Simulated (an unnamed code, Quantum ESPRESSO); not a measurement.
## Optical response of a layer of WSeS (model structure)

A sheet has no bulk dielectric constant, so the results for WSeS (model structure) are given per area. The structure is a model built here, which may or may not match a known phase. The cell is first relaxed with the unnamed code.

Method: DFT, PBE, plane waves with norm-conserving potentials (PseudoDojo), scalar-relativistic, independent-particle optical response without local fields and without the non-local commutator, in Quantum ESPRESSO 7.5.

### Step 1. The structure

The cell holds 3 atoms: 1 W, 1 Se and 1 S. Its edges and angles: a = 3.295 Å, b = 3.295 Å, c = 30.277 Å, α = 90.0°, β = 90.0°, γ = 120.0°. The S of the upper face replaced by Se in a single layer of WS2. Vacuum lies along c. The height across the vacuum is the one that the program set for its solve, not the one typed.

### Step 2. Relaxation

Spectra hang on bond lengths, so the cell is first brought to its minimum.

This step: DFT, PBE, plane-wave PAW, default files, scalar-relativistic, relaxation (unnamed code).

Contents of input.yaml:

```yaml
crystal:
  lattice:
    - [3.2954032283, -2.9e-09, 0.0]
    - [-1.6477016117, 2.8539029129, 0.0]
    - [0.0, 0.0, 19.125]
  atoms:
    - { symbol: W, position: [0.0, 0.0, 0.5] }
    - { symbol: Se, position: [0.3333333333, 0.6666666667, 0.58466425] }
    - { symbol: S, position: [0.3333333333, 0.6666666667, 0.41533575] }
  periodic: [true, true, false]
kpoints:
  mp_grid: { grid: [8, 8, 1] }
scf:
  occupations: { method: fermi_dirac, width: 0.05 }
hamiltonian:
  xc: pbe
output:
  forces: true
  stress: true
relax:
  f_tol: 0.02
  max_steps: 50
  cell: {}
```

Run with:

```sh
> dft run input.yaml --threads 4 --pin off --max-ram 8192MiB --backend cpu --events-out ev --progress --plain --runs-dir out
```

Numbers of over 12 decimals in the logs are rounded to 6 here.

Output:

```text
Warning: crystal.periodic: the lattice vector that does not repeat stood 0.000° off the slab's normal, 19.125 Å along it as the deck builds it. The run solves the slab on a vector along the normal, 30.277 Å long, with every atom where it was (on the deck's vector they left 15.89 Å outside them, and the widest stretch free of ions among them is 1.62 Å). A fractional position that the run reports is one of the run's ce [...]
crystal.periodic: the lattice vector that does not repeat stood 0.000° off the slab's normal, 19.125 Å along it as the deck builds it. The run solves the slab on a vector along the normal, 30.277 Å long, with every atom where it was (on the deck's vector they left 15.89 Å outside them, and the widest stretch free of ions among them is 1.62 Å). A fractional position that the run reports is one of the run's cell, which [...]
Engine: dft, aarch64-unknown-linux-gnu
Pseudopotentials: kind: paw
Pseudopotential: W, paw, valence charge 14, recommended cutoff 420 eV (normal), W.paw
Pseudopotential: Se, paw, valence charge 16, recommended cutoff 420 eV (normal), Se.paw
Pseudopotential: S, paw, valence charge 6, recommended cutoff 420 eV (normal), S.paw
Functional definition: PBE
  parameter kappa = 0.804
  parameter beta = 0.066725
  exchange = pbe_x(kappa = kappa, mu = beta*pi^2/3)
  correlation = pbe_c(beta = beta)
Crystal: 3 atoms, lattice volume = 284.746 Å³
Basis set: ecut = 420 eV, 5693 PW (Γ), exchange–correlation on 48×48×432 points (8 copies of the dense FFT grid, shifted against one another)
Bands: 22, of which v1, the nominal top of the filled ones, is band 18 counted from 1 (17 counted from 0)
Symmetry: 6 space group operations
Space group: P3m1 (ITA 156), of the structure as read, at distance tolerance 6.6e-5 Å
k-points: 10 of 64 (time reversal used)
Non-local potential: W, projectors of the file, l = 0: 3, l = 1: 2, l = 2: 2, l = 3: 1
Non-local potential: Se, projectors of the file, l = 0: 2, l = 1: 2, l = 2: 3, l = 3: 1
Non-local potential: S, projectors of the file, l = 0: 2, l = 1: 2, l = 2: 2
PAW form: soft (Blöchl's): semilocal exchange-correlation on the pseudo side does not see the compensation charge
PAW one-centre angular grid: W, 590 points (default); XC on 64 Gauss nodes
PAW one-centre angular grid: Se, 590 points (default); XC on 64 Gauss nodes
PAW one-centre angular grid: S, 110 points (default); XC on 64 Gauss nodes
Initial density: superposition of atomic densities (neutral atoms: chi_scale 0, normalization atom), corrected by the library's trained network
Initial wavefunctions: pseudopotential atomic-orbital guess
Functional: x = pbe(κ = 0.804, μ = 0.219515), c = pbe(β = 0.066725)
SCF iter   1: F=—  HF=-16757.893796 eV  |F-HF|=—  |Δ(HF+E_count)|=         —  Δρ=2.69e-3  dr2=1.28e-1  ethr=1.77e-3  ⟨swp⟩=13.5  Hψ=1673  notcnv=0
preconditioner: auto → Resta (q_TF=auto, 1.933 Å⁻¹)  ε∞=2.3  [insulator: Δε(μ)=1.826 eV  Ē_g=8.265 eV  σ=0.050 eV  W_gap=1.00  n_scr=18 (ndim 8)  ℏωp=9.3 eV  f_vac=0.768  D(μ)=0.00/eV (n_scr^D=0)  ε∞_Penn≈2.3  vacuum switching on, ρ_ref=5.0e-3 e/Å³]
SCF iter   2: F=—  HF=-16757.917469 eV  |F-HF|=—  |Δ(HF+E_count)|=   2.37e-2  Δρ=3.30e-3  dr2=2.99e-1  ethr=3.56e-4  ⟨swp⟩=4.2  Hψ=515  notcnv=0  recentre
SCF iter   3: F=—  HF=-16757.888460 eV  |F-HF|=—  |Δ(HF+E_count)|=   2.90e-2  Δρ=1.33e-3  dr2=4.00e-3  ethr=3.56e-4  ⟨swp⟩=3.1  Hψ=348  notcnv=0
SCF iter   4: F=—  HF=-16757.892529 eV  |F-HF|=—  |Δ(HF+E_count)|=   4.07e-3  Δρ=5.20e-4  dr2=2.10e-3  ethr=1.11e-5  ⟨swp⟩=3.3  Hψ=500  notcnv=0
SCF iter   5: F=—  HF=-16757.892285 eV  |F-HF|=—  |Δ(HF+E_count)|=   2.44e-4  Δρ=1.79e-4  dr2=3.66e-4  ethr=5.82e-6  ⟨swp⟩=2.9  Hψ=322  notcnv=0
SCF iter   6: F=—  HF=-16757.892242 eV  |F-HF|=—  |Δ(HF+E_count)|=   4.32e-5  Δρ=9.43e-5  dr2=3.05e-5  ethr=1.02e-6  ⟨swp⟩=3.2  Hψ=370  notcnv=0
SCF iter   7: F=—  HF=-16757.892198 eV  |F-HF|=—  |Δ(HF+E_count)|=   4.38e-5  Δρ=1.67e-5  dr2=3.36e-6  ethr=8.47e-8  ⟨swp⟩=3.6  Hψ=525  notcnv=0
SCF iter   8: F=-16757.892198 eV  HF=-16757.892198 eV  |F-HF|=1.69e-8  |Δ(HF+E_count)|=   1.46e-7  Δρ=3.67e-6  dr2=8.59e-8  ethr=2.78e-10  ⟨swp⟩=7.4  Hψ=1400  notcnv=0
SCF 1 converged in 8 iterations: F = -16757.892198 eV  dr2 = 8.59e-8
  greatest PAW one-centre occupation: 1.000 electrons in one spin orbital (limit 2), on the Se atom at site 1 (counted from 0), in its partial waves of l = 2
relax step   1: F+E_penalty+E_count = -16757.89219756 eV  Δ(F+E_penalty+E_count) = +0.000e0 eV  max|allowed force component| = 2.490e0 eV/Å  Δτ_max = 0.0000 Å  P = -1.885 N/m  Ω = 284.746 Å³  fix = [c, alpha, beta]  reactions: c -0.000 N/m  (8 SCF iters, dr2 threshold 1.00e-7 eV, accepted)
Crystal: 3 atoms, lattice volume = 275.508 Å³
Basis set: ecut = 420 eV, 5477 PW (Γ), exchange–correlation on 48×48×432 points (8 copies of the dense FFT grid, shifted against one another)
Initial density: handed on by an earlier stage of this run
Initial wavefunctions: those handed on with the density
iter 1 solved again at ethr=1.87e-4 eV; its pass at ethr=3.10e-3 eV (dr2=6.72e-2 eV) is discarded
SCF iter   1: F=—  HF=-16757.976527 eV  |F-HF|=—  |Δ(HF+E_count)|=         —  Δρ=3.35e-3  dr2=6.97e-2  ethr=1.87e-4  ⟨swp⟩=2.7  Hψ=1982  notcnv=0
preconditioner: auto → Resta (q_TF=auto, 1.944 Å⁻¹)  ε∞=2.3  [insulator: Δε(μ)=1.791 eV  Ē_g=8.419 eV  σ=0.050 eV  W_gap=1.00  n_scr=18 (ndim 8)  ℏωp=9.5 eV  f_vac=0.766  D(μ)=0.00/eV (n_scr^D=0)  ε∞_Penn≈2.3  vacuum switching on, ρ_ref=5.1e-3 e/Å³]
SCF iter   2: F=—  HF=-16757.982209 eV  |F-HF|=—  |Δ(HF+E_count)|=   5.68e-3  Δρ=2.72e-3  dr2=1.69e-1  ethr=1.87e-4  ⟨swp⟩=3.8  Hψ=413  notcnv=0  recentre
SCF iter   3: F=—  HF=-16757.969265 eV  |F-HF|=—  |Δ(HF+E_count)|=   1.29e-2  Δρ=1.94e-3  dr2=1.58e-2  ethr=1.87e-4  ⟨swp⟩=3.2  Hψ=376  notcnv=0
SCF iter   4: F=—  HF=-16757.967807 eV  |F-HF|=—  |Δ(HF+E_count)|=   1.46e-3  Δρ=4.39e-4  dr2=9.53e-4  ethr=4.38e-5  ⟨swp⟩=2.3  Hψ=363  notcnv=0
SCF iter   5: F=—  HF=-16757.967870 eV  |F-HF|=—  |Δ(HF+E_count)|=   6.33e-5  Δρ=2.02e-4  dr2=1.53e-4  ethr=2.65e-6  ⟨swp⟩=3.1  Hψ=409  notcnv=0
SCF iter   6: F=—  HF=-16757.967881 eV  |F-HF|=—  |Δ(HF+E_count)|=   1.08e-5  Δρ=7.36e-5  dr2=5.69e-5  ethr=4.26e-7  ⟨swp⟩=3.2  Hψ=387  notcnv=0
SCF iter   7: F=—  HF=-16757.967878 eV  |F-HF|=—  |Δ(HF+E_count)|=   3.29e-6  Δρ=2.10e-5  dr2=1.18e-6  ethr=1.58e-7  ⟨swp⟩=2.6  Hψ=311  notcnv=0
SCF iter   8: F=-16757.967879 eV  HF=-16757.967878 eV  |F-HF|=9.84e-8  |Δ(HF+E_count)|=   5.66e-7  Δρ=7.22e-6  dr2=1.03e-7  ethr=8.33e-10  ⟨swp⟩=8.7  Hψ=1176  notcnv=0
SCF 2 converged in 8 iterations: F = -16757.967879 eV  dr2 = 1.03e-7
relax step   2: F+E_penalty+E_count = -16757.96787855 eV  Δ(F+E_penalty+E_count) = -7.568e-2 eV  max|allowed force component| = 1.649e0 eV/Å  Δτ_max = 0.0975 Å  P = +0.427 N/m  Ω = 275.508 Å³  energy of the carried Pulay correction = +3.131e-4 eV  fix = [c, alpha, beta]  reactions: c +0.000 N/m  (8 SCF iters, dr2 threshold 3.00e-7 eV, accepted)
Crystal: 3 atoms, lattice volume = 277.999 Å³
Basis set: ecut = 420 eV, 5537 PW (Γ), exchange–correlation on 48×48×432 points (8 copies of the dense FFT grid, shifted against one another)
iter 1 solved again at ethr=2.59e-5 eV; its pass at ethr=3.10e-3 eV (dr2=9.34e-3 eV) is discarded
SCF iter   1: F=—  HF=-16758.018971 eV  |F-HF|=—  |Δ(HF+E_count)|=         —  Δρ=1.34e-3  dr2=8.61e-3  ethr=2.59e-5  ⟨swp⟩=3.3  Hψ=1862  notcnv=0
preconditioner: auto → Resta (q_TF=auto, 1.941 Å⁻¹)  ε∞=2.3  [insulator: Δε(μ)=1.987 eV  Ē_g=8.400 eV  σ=0.050 eV  W_gap=1.00  n_scr=18 (ndim 8)  ℏωp=9.4 eV  f_vac=0.768  D(μ)=0.00/eV (n_scr^D=0)  ε∞_Penn≈2.3  vacuum switching on, ρ_ref=5.1e-3 e/Å³]
SCF iter   2: F=—  HF=-16758.019346 eV  |F-HF|=—  |Δ(HF+E_count)|=   3.75e-4  Δρ=8.82e-4  dr2=1.75e-2  ethr=2.39e-5  ⟨swp⟩=2.7  Hψ=354  notcnv=0
SCF iter   3: F=—  HF=-16758.017912 eV  |F-HF|=—  |Δ(HF+E_count)|=   1.43e-3  Δρ=5.59e-4  dr2=1.11e-3  ethr=2.39e-5  ⟨swp⟩=2.8  Hψ=337  notcnv=0
SCF iter   4: F=—  HF=-16758.017850 eV  |F-HF|=—  |Δ(HF+E_count)|=   6.23e-5  Δρ=1.58e-4  dr2=6.92e-5  ethr=3.09e-6  ⟨swp⟩=3.2  Hψ=365  notcnv=0
SCF iter   5: F=—  HF=-16758.017848 eV  |F-HF|=—  |Δ(HF+E_count)|=   2.54e-6  Δρ=3.05e-5  dr2=3.48e-6  ethr=1.92e-7  ⟨swp⟩=3.1  Hψ=420  notcnv=0
SCF iter   6: F=—  HF=-16758.017848 eV  |F-HF|=—  |Δ(HF+E_count)|=   8.36e-7  Δρ=1.63e-5  dr2=1.93e-6  ethr=9.67e-9  ⟨swp⟩=3.4  Hψ=441  notcnv=0
SCF iter   7: F=-16758.017848 eV  HF=-16758.017848 eV  |F-HF|=1.42e-7  |Δ(HF+E_count)|=   1.26e-7  Δρ=7.04e-6  dr2=2.87e-7  ethr=8.33e-10  ⟨swp⟩=6.0  Hψ=1194  notcnv=0
SCF 3 converged in 7 iterations: F = -16758.017848 eV  dr2 = 2.87e-7
relax step   3: F+E_penalty+E_count = -16758.01784821 eV  Δ(F+E_penalty+E_count) = -4.997e-2 eV  max|allowed force component| = 8.784e-2 eV/Å  Δτ_max = 0.0387 Å  P = -0.349 N/m  Ω = 277.999 Å³  energy of the carried Pulay correction = +2.277e-4 eV  fix = [c, alpha, beta]  reactions: c -0.000 N/m  (7 SCF iters, dr2 threshold 3.00e-7 eV, accepted)
[...]
relax step   4: F+E_penalty+E_count = -16758.01828638 eV  Δ(F+E_penalty+E_count) = -4.382e-4 eV  max|allowed force component| = 4.511e-2 eV/Å  Δτ_max = 0.0063 Å  P = +0.073 N/m  Ω = 277.468 Å³  energy of the carried Pulay correction = +2.458e-4 eV  fix = [c, alpha, beta]  reactions: c +0.000 N/m  (6 SCF iters, dr2 threshold 3.00e-7 eV, accepted)
[...]
relax step   5: F+E_penalty+E_count = -16758.01839921 eV  Δ(F+E_penalty+E_count) = -1.128e-4 eV  max|allowed force component| = 4.818e-3 eV/Å  Δτ_max = 0.0031 Å  P = +0.028 N/m  Ω = 277.281 Å³  energy of the carried Pulay correction = +2.522e-4 eV  fix = [c, alpha, beta]  reactions: c +0.000 N/m  (6 SCF iters, dr2 threshold 1.27e-7 eV, accepted)
Initial wavefunctions: pseudopotential atomic-orbital guess (no wavefunctions were taken with the density)
iter 1 solved again at ethr=1.28e-7 eV; its pass at ethr=3.10e-3 eV (dr2=4.60e-5 eV) is discarded
SCF iter   1: F=—  HF=-16758.018158 eV  |F-HF|=—  |Δ(HF+E_count)|=         —  Δρ=1.93e-5  dr2=1.61e-7  ethr=1.28e-7  ⟨swp⟩=6.4  Hψ=2773  notcnv=0
preconditioner: auto → Resta (q_TF=auto, 1.941 Å⁻¹)  ε∞=2.3  [insulator: Δε(μ)=1.992 eV  Ē_g=8.431 eV  σ=0.050 eV  W_gap=1.00  n_scr=18 (ndim 8)  ℏωp=9.5 eV  f_vac=0.767  D(μ)=0.00/eV (n_scr^D=0)  ε∞_Penn≈2.3  vacuum switching on, ρ_ref=5.2e-3 e/Å³]
SCF iter   2: F=—  HF=-16758.018144 eV  |F-HF|=—  |Δ(HF+E_count)|=   1.44e-5  Δρ=9.91e-6  dr2=4.23e-8  ethr=4.47e-10  ⟨swp⟩=5.1  Hψ=680  notcnv=0
SCF iter   3: F=—  HF=-16758.018144 eV  |F-HF|=—  |Δ(HF+E_count)|=   3.37e-8  Δρ=1.91e-6  dr2=6.32e-8  ethr=1.17e-10  ⟨swp⟩=2.9  Hψ=436  notcnv=0
SCF iter   4: F=—  HF=-16758.018144 eV  |F-HF|=—  |Δ(HF+E_count)|=   4.31e-9  Δρ=1.08e-6  dr2=9.62e-9  ethr=1.17e-10  ⟨swp⟩=2.9  Hψ=322  notcnv=0
SCF iter   5: F=—  HF=-16758.018144 eV  |F-HF|=—  |Δ(HF+E_count)|=  1.06e-10  Δρ=3.69e-7  dr2=4.16e-10  ethr=2.67e-11  ⟨swp⟩=2.7  Hψ=327  notcnv=0
SCF iter   6: F=—  HF=-16758.018144 eV  |F-HF|=—  |Δ(HF+E_count)|=  4.62e-10  Δρ=1.63e-7  dr2=1.16e-10  ethr=1.16e-12  ⟨swp⟩=3.5  Hψ=412  notcnv=0
SCF iter   7: F=-16758.018144 eV  HF=-16758.018144 eV  |F-HF|=1.96e-10  |Δ(HF+E_count)|=  3.35e-10  Δρ=2.85e-8  dr2=2.56e-12  ethr=1.00e-12  ⟨swp⟩=9.7  Hψ=1546  notcnv=0
SCF 6 converged in 7 iterations: F = -16758.018144 eV  dr2 = 2.56e-12
relax step   6: F+E_penalty+E_count = -16758.01814405 eV  Δ(F+E_penalty+E_count) = +2.552e-4 eV  max|allowed force component| = 4.699e-3 eV/Å  Δτ_max = 0.0000 Å  P = +0.028 N/m  Ω = 277.281 Å³  fix = [c, alpha, beta]  reactions: c +0.000 N/m  stress off target by 2.80e-2 N/m on what of the cell is left free  SCF on the basis re-selected at this cell (its energy is not comparable with the rows above)  (7 SCF iters)
basis re-selected at this cell: Δ(F+E_penalty+E_count) = +2.552e-4 eV, ΔP = +0.000 N/m vs the last step (what re-selecting the basis moved, of the pressure what is left beyond the Pulay correction that the steps carried, after the strain that the cell walked since its last selection, with what the two solves' SCF thresholds leave and, on support functions, any second-order correction that the steps lacked; it is no m [...]
SCF converged after 7 iterations
Free energy (F): -16758.018144 eV
Harris-Foulkes:  -16758.018144 eV  (|F-HF|=1.96e-10)
Internal energy: -16758.018144 eV  (E = F + TS)
E sigma→0 (E₀):  -16758.018144 eV
Fermi energy:    -4.541011 eV
--- Per-component energies (eV) ---
  E_band       = -1142.290835
  E_kinetic    = 676.324109
  E_local      = -81056.685168  (includes V_loc(G=0)·N_el)
  E_nonlocal   = -566.418834
  E_hartree    = 40070.426129
  E_xc         = -468.650974
  E_vxc        = -424.954274  (∫ρ·V_xc dr)
  E_paw        = -11074.239669  (= ΣΔE_a)
  E_vpaw       = 88.591975  (= ΣTr[D̂ρ^β])
  E_aug_tail   = -0.000670  (compensation charges beyond the density's cutoff)
  E_ewald      = 35661.226933
  E_smearing   = -0.000000  (= −TS)
  E_closure    = 0.000000  (closes the sum)
  Σ components = -16758.018144   (vs F -16758.018144, Δ=0.00e0)
--- Forces (eV/Å), atoms counted from 1 ---
  atom   1  W     -0.00000000     0.00000000    -0.00347107
  atom   2  Se     0.00000000    -0.00000000    -0.00122849
  atom   3  S      0.00000000     0.00000000     0.00469919
  max |Σ_I F_I| component: 3.76e-7 eV/Å
--- 2D stress c σ (N/m, compression-positive) ---
        0.028016      -0.000000      -0.000000
       -0.000000       0.028016       0.000000
       -0.000000       0.000000       0.000000
  P = ½ c Tr σ = 0.0280 N/m
--- Relaxed structure (5 steps of the walk, 5 accepted, 1 SCFs on fresh bases) ---
  F+E_penalty+E_count = -16758.01814405 eV   max|allowed force component| = 4.699e-3 eV/Å   (the final SCF, on the basis selected at the relaxed cell)
  cell:  # Å, volume = 277.2810 Å³
    - [3.251919, -2.8267095678024446e-9, 0]
    - [-1.625959, 2.816244, 0]
    - [0, 0, 30.276815125]
  atoms:
    - { symbol: W, position: [-1.4171111916742742e-18, -3.8702515140108435e-17, 0.313901] }
    - { symbol: Se, position: [0.333333, 0.666667, 0.370481] }
    - { symbol: S, position: [0.333333, 0.666667, 0.263124] }
```

The job ended after 8.2 s (4 threads of Arm Neoverse V2, shared host; peak memory 0.54 GiB; 30 s of CPU time).

With the open boundary the program solves in a cell lengthened to 30.3 Å along the normal; volumes below are of that cell.

The steps of the relaxation:

```
step  energy less that of the first step (eV)  largest force component (eV/Å)  volume (Å³)
   1                                   0.0000                          2.4901       284.75
   2                                  -0.0757                          1.6489       275.51
   3                                  -0.1256                          0.0878       278.00
   4                                  -0.1261                          0.0451       277.47
   5                                  -0.1262                          0.0048       277.28
  6*                                  -0.1259                          0.0047       277.28
```

Relaxation steps marked * repeat the geometry before them on a plane-wave basis chosen anew for their cell, so energy and pressure can jump there.

Forces are held to the 6 operations that the run works with; a distortion that breaks them can't arise in this run.

```
cell as run  before  after  change
      a (Å)   3.295  3.252  -1.3 %
      b (Å)   3.295  3.252  -1.3 %
```

The atoms that moved most (Å, along periodic axes as changes of fractional coordinates times the final cell, across vacuum about the mean position):

```
atom     dx     dy      dz  length
  W1  0.000  0.000  -0.059   0.059
 Se2  0.000  0.000   0.035   0.035
  S3  0.000  0.000   0.023   0.023
```

The relaxed structure:

```
W Se S
1.0
     3.25192    0.00000    0.00000
    -1.62596    2.81624    0.00000
     0.00000    0.00000   30.27682
W Se S
1 1 1
Cartesian
  0.0000 0.0000 9.5039
  0.0000 1.8775 11.2170
  0.0000 1.8775 7.9666
```

The relaxation ends with a largest force component of 0.0047 eV/Å.

[end of part 1 of 4]

[Machine, clock, banner and «Message from routine» lines are left out of the logs.]

[Logs are printed without paths, hosts, clocks, repeated set-up lines and the standing remarks that a program may print on its own settings, such as how far it seeks lower states.]

[Hosts, paths, dates, database ids (printed as entryN), source tags and the programs' standing remarks are cut or masked in the printed files.]
